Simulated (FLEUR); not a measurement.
# EuSe: which magnetic order is lowest, part 3 of 3

Aim: find out whether EuSe carries moments, and which collinear order costs least.

FLEUR MaX-R8.1; PBEsol with U = 6.7 eV, J = 0.7 eV on Eu f; all-electron FLAPW, Dirac cores, scalar-relativistic bands.

So far, largest spin moment in the muffin-tin sphere (μB): step 2 (start 1: ferro +) 6.96; step 3 (run 2 (antiferro q=(0,0,1/2) +-)) 6.97; step 4 (start 3: antiferro q=(0,1/2,1/2) +-) 6.96.

## Step 6: Spin–orbit coupling, moments along [001]

Level of this step: PBEsol with U = 6.7 eV, J = 0.7 eV on Eu f; all-electron FLAPW, Dirac cores, scalar-relativistic bands with spin-orbit coupling (FLEUR).

Spin–orbit coupling ties the spins to the lattice and lets orbital moments form.

A new self-consistent run of the start antiferro q=(0,0,1/2) +-, with the moments along z. Here n_mmp_mat seeds f states of whole m by Hund's three rules. The k list default-1 (kpts.xml, not shown) is a Γ-centred 6×6×3 mesh.

The input, inp.xml:

```
<?xml version="1.0" encoding="UTF-8" standalone="no"?>
<fleurInput fleurInputVersion="0.39">
   <comment>
      EuSe
   </comment>
   <calculationSetup>
      <cutoffs Kmax="3.6" Gmax="10.8" GmaxXC="10.8" numbands="146"/>
      <scfLoop itmax="130" minDistance="0.0001" maxIterBroyd="15" imix="Anderson" alpha="0.05" precondParam="0.0" spinf="2.0" sdNocoIR="T"/>
      <coreElectrons ctail="T" frcor="F" kcrel="0" coretail_lmax="0"/>
      <xcFunctional name="PBEs" relativisticCorrections="F"/>
      <magnetism jspins="2"/>
      <soc l_soc="T" theta="0.0" phi="0.0" spav="F"/>
      <expertModes spex="0" secvar="F"/>
      <geometryOptimization l_f="F" forcealpha="1.0" forcemix="BFGS" epsdisp="0.00001" epsforce="0.00001"/>
      <ldaU l_linMix="F" mixParam="0.05" spinf="1.0"/>
   </calculationSetup>
   <cell>
      <bzIntegration valenceElectrons="66.0" mode="hist" fermiSmearingEnergy="0.00293995">
         <kPointListSelection listName="default-1"/>
         <xi:include xmlns:xi="http://www.w3.org/2001/XInclude" href="kpts.xml"> </xi:include>
      </bzIntegration>
      <xi:include xmlns:xi="http://www.w3.org/2001/XInclude" href="sym.xml"> </xi:include>
      <bulkLattice scale="1.0">
         <bravaisMatrix>
            <row-1>    0.0000000000000000     5.8496472186992996     5.8496472186992996</row-1>
            <row-2>    5.8496472186992996     0.0000000000000000     5.8496472186992996</row-2>
            <row-3>   11.6992944373985992    11.6992944373985992     0.0000000000000000</row-3>
         </bravaisMatrix>
      </bulkLattice>
   </cell>
   <atomSpecies>
      <species name="Europium (7.000" element="Eu" atomicNumber="63">
         <mtSphere radius="2.8" gridPoints="925" logIncrement="0.014"/>
         <atomicCutoffs lmax="10" lnonsphr="8"/>
         <electronConfig flipSpins="F">
            <coreConfig>(1s1/2) (2s1/2) (2p1/2) (2p3/2) (3s1/2) (3p1/2) (3p3/2) (4s1/2) (3d3/2) (3d5/2) (4p1/2) (4p3/2) (4d3/2) (4d5/2)</coreConfig>
            <valenceConfig>(5s1/2) (5p1/2) (5p3/2) (6s1/2) (4f5/2) (4f7/2)</valenceConfig>
            <stateOccupation state="(4f5/2)" spinUp="3.0" spinDown="0.0"/>
            <stateOccupation state="(4f7/2)" spinUp="4.0" spinDown="0.0"/>
         </electronConfig>
         <energyParameters s="6" p="6" d="5" f="4"/>
         <ldaU l="3" U="6.7" J="0.7" l_amf="F"/>
         <lo type="SCLO" l="0" n="5" eDeriv="0"/>
         <lo type="SCLO" l="1" n="5" eDeriv="0"/>
      </species>
      <species name="Europium (-7.000" element="Eu" atomicNumber="63">
         <mtSphere radius="2.8" gridPoints="925" logIncrement="0.014"/>
         <atomicCutoffs lmax="10" lnonsphr="8"/>
         <electronConfig flipSpins="F">
            <coreConfig>(1s1/2) (2s1/2) (2p1/2) (2p3/2) (3s1/2) (3p1/2) (3p3/2) (4s1/2) (3d3/2) (3d5/2) (4p1/2) (4p3/2) (4d3/2) (4d5/2)</coreConfig>
            <valenceConfig>(5s1/2) (5p1/2) (5p3/2) (6s1/2) (4f5/2) (4f7/2)</valenceConfig>
            <stateOccupation state="(4f5/2)" spinUp="0.0" spinDown="3.0"/>
            <stateOccupation state="(4f7/2)" spinUp="0.0" spinDown="4.0"/>
         </electronConfig>
         <energyParameters s="6" p="6" d="5" f="4"/>
         <ldaU l="3" U="6.7" J="0.7" l_amf="F"/>
         <lo type="SCLO" l="0" n="5" eDeriv="0"/>
         <lo type="SCLO" l="1" n="5" eDeriv="0"/>
      </species>
      <species name="Selenium (Se)" element="Se" atomicNumber="34">
         <mtSphere radius="2.8" gridPoints="925" logIncrement="0.014"/>
         <atomicCutoffs lmax="10" lnonsphr="8"/>
         <electronConfig flipSpins="F">
            <coreConfig>(1s1/2) (2s1/2) (2p1/2) (2p3/2) (3s1/2) (3p1/2) (3p3/2)</coreConfig>
            <valenceConfig>(4s1/2) (3d3/2) (3d5/2) (4p1/2) (4p3/2)</valenceConfig>
            <stateOccupation state="(4p1/2)" spinUp="0.666667" spinDown="0.666667"/>
            <stateOccupation state="(4p3/2)" spinUp="1.333333" spinDown="1.333333"/>
         </electronConfig>
         <energyParameters s="4" p="4" d="3" f="4"/>
      </species>
   </atomSpecies>
   <atomGroups>
      <atomGroup species="Europium (7.000">
         <relPos label="                   1">.0000000000 .0000000000 .0000000000</relPos>
         <force calculate="T" relaxXYZ="TTT"/>
      </atomGroup>
      <atomGroup species="Europium (-7.000">
         <relPos label="                   2">.0000000000 .0000000000 1.000/2.000</relPos>
         <force calculate="T" relaxXYZ="TTT"/>
      </atomGroup>
      <atomGroup species="Selenium (Se)">
         <relPos label="                   3">1.000/2.000 1.000/2.000 1.000/4.000</relPos>
         <relPos label="                   4">1.000/2.000 1.000/2.000 -1.000/4.000</relPos>
         <force calculate="T" relaxXYZ="TTT"/>
      </atomGroup>
   </atomGroups>
   <output dos="F" band="F" slice="F">
      <bandDOS minEnergy="-.5*Htr" maxEnergy="0.5*Htr" sigma="0.015" storeEVData="T"/>
      <plotting iplot="0" polar="F">
         <plot TwoD="T" vec1="  1.0  0.0  0.0" vec2="  0.0  1.0  0.0" vec3="  0.0  0.0  1.0" zero="  0.0  0.0  0.0" file="plot"/>
      </plotting>
      <moessbauerParams electricFieldGradient="F" isomerShift="F" coreHyperfine="F" valenceHyperfine="F"/>
   </output>
</fleurInput>
```

The input, crystal.txt:

```
EuSe
&input film=F cartesian=F /
0.00000000000  3.09550000000  3.09550000000
3.09550000000  0.00000000000  3.09550000000
6.19100000000  6.19100000000  0.00000000000
1.8897261246
1.0 1.0 1.0

4
63 0.00000000000  0.00000000000  0.00000000000 : 7.000
63 0.00000000000  0.00000000000  0.50000000000 : -7.000
34 0.50000000000  0.50000000000  0.25000000000
34 0.50000000000  0.50000000000  0.75000000000

&soc 0.0000000 0.0000000 /
&kpt div1=6 div2=6 div3=3 gamma=T /
```

The run is started by

```
OMP_NUM_THREADS=1 inpgen -f crystal.txt > inpgen.log  # inp.xml is then edited as shown
OMP_NUM_THREADS=1 mpirun -n 4 fleur_MPI > fleur.log
```

What it wrote:

```text
[banner, memory and clock lines left out]
Welcome to FLEUR        (www.flapw.de)
      MaX-Release 8.1          (www.max-centre.eu)

 ========== k-point set info ==========
 Selected k-point list: default-1
 k-point list type: mesh
 6 x 6 x 3
 Number of k points: 56

 [... set-up left out ...]
 Iteration:     1   Distance:       4.82434062 me/bohr^3
 Iteration:     2   Distance:       4.42876085 me/bohr^3
 Iteration:     3   Distance:       2.25159327 me/bohr^3
 Iteration:     4   Distance:       1.03731696 me/bohr^3
 Iteration:     5   Distance:       0.92963354 me/bohr^3
 Iteration:     6   Distance:       0.36396382 me/bohr^3
 Iteration:     7   Distance:       0.17197385 me/bohr^3
 Iteration:     8   Distance:       0.04541786 me/bohr^3
 Iteration:     9   Distance:       0.01195152 me/bohr^3
 Iteration:    10   Distance:       0.01104539 me/bohr^3
 Iteration:    11   Distance:       0.00197196 me/bohr^3
 Iteration:    12   Distance:       0.00117795 me/bohr^3
 Iteration:    13   Distance:       0.00039605 me/bohr^3
 Iteration:    14   Distance:       0.00005261 me/bohr^3

 ********************************************************************
 Run finished successfully
 Stop message:
   all done
 ********************************************************************

--- out.xml (last complete iteration) ---
<iteration numberForCurrentRun="   14" overallNumber="   14">
         [... left out ...]
         <bandgap value="1.8240007625" units="eV"/>
         <sumValenceSingleParticleEnergies value="-36.5823935823" units="Htr"/>
         <FermiEnergy value="0.2089812649" units="Htr"/>
         [... left out ...]
         <magneticMomentsInMTSpheres units="muBohr">
            <globalMagMoment atomType="1" vec="0.00000   0.00000   6.96167"/>
            <globalMagMoment atomType="2" vec="0.00000   0.00000  -6.96167"/>
            <globalMagMoment atomType="3" vec="0.00000   0.00000   0.00000"/>
         </magneticMomentsInMTSpheres>
         <orbitalMomentsInMTSpheres units="muBohr">
            <globalMagMoment atomType="1" vec="-0.00005  -0.00005  -0.00676"/>
            <globalMagMoment atomType="2" vec="0.00005   0.00005   0.00676"/>
            <globalMagMoment atomType="3" vec="0.00000   0.00000   0.00000"/>
         </orbitalMomentsInMTSpheres>
         [... left out ...]
         <totalEnergy value="   -26554.9150438870" units="Htr">
            <sumOfEigenvalues value="   -16154.8211176413">
               <coreElectrons value="-16118.2387240590"/>
               <valenceElectrons value="-36.5823935823"/>
            </sumOfEigenvalues>
         [... left out ...]
            <freeEnergy value="-26554.9150438870"/>
            <extrapolationTo0K value="-26554.9150438870"/>
         </totalEnergy>
         [... left out ...]
         <ldaUDensityMatrixConvergence>
            <distance spin="1" distance="0.000001"/>
            <distance spin="2" distance="0.000001"/>
         </ldaUDensityMatrixConvergence>
         <densityConvergence units="me/bohr^3">
            <chargeDensity spin="1" distance="0.0000285224"/>
            <chargeDensity spin="2" distance="0.0000285515"/>
            <overallChargeDensity distance="0.0000526051"/>
            <spinDensity distance="0.0000221390"/>
         </densityConvergence>
      </iteration>
```

Elapsed: 3.3 min, on 4 MPI ranks of Intel Xeon 6975P-C (Granite Rapids), shared host; peak memory 1.1 GiB; 13 min of CPU time.

Spin moment in the muffin-tin sphere by atom:

| atom | spin moment in the muffin-tin sphere (μB) |
| --- | --- |
| Eu1 | 6.96 |
| Eu2 | -6.96 |
| Se3 | 0.00 |
| Se4 | 0.00 |

Read from the output:

```yaml
free_energy: -722596.0500 eV
program_s_band_gap_on_this_mesh_in_a_metal_only_a_level_spacing: 1.824 eV
magnetization: 0 μB
final_state: antiferromagnetic
orbital_moment_along_the_spin: -0.00676 μB
```

Orbital moment in the sphere, along the spin axis by atom:

| atom | orbital moment in the sphere, along the spin axis (μB) |
| --- | --- |
| Eu1 | -0.0068 |
| Eu2 | 0.0068 |
| Se3 | 0.0000 |
| Se4 | 0.0000 |

## Step 7: What came out

```
lowest state found                                                          : antiferromagnetic (typed antiferro q=(0,0,1/2) +-)
largest site spin moment                                                    : 6.97 μB
next finished state                                                         : ferromagnetic, with opposed induced moments, 1.42 meV a seeded atom higher
orbital moment on the atom of largest spin, along its spin (spin–orbit run) : -0.00676 μB
spin plus orbital moment                                                    : Eu 6.95 μB
```

In words: The lowest state found is antiferromagnetic, reached from the start antiferro q=(0,0,1/2) +-, with moments up to 6.97 μB. The two lowest states lie so close that the mesh, the functional or spin–orbit coupling could swap them. The shell is near half filling, where Hund's rules give no orbital moment. This is the lowest of 3 finished starts, no proof of the ground state. The f shell is half filled, so the spin-only picture is fair.

[Logs and program files are shortened in this print: banners, set-up blocks, solver, clock and traceback lines can be left out without a mark of their own.]

[Logs are printed without paths, hosts, clocks, repeated set-up lines and the standing remarks that a program may print on its own settings, such as how far it seeks lower states.]

[Hosts, paths, dates, database ids (printed as entryN), source tags and the programs' standing remarks are cut or masked in the printed files.]

[Where a cell is said to come from a database of computed structures, the database is the Materials Project.]
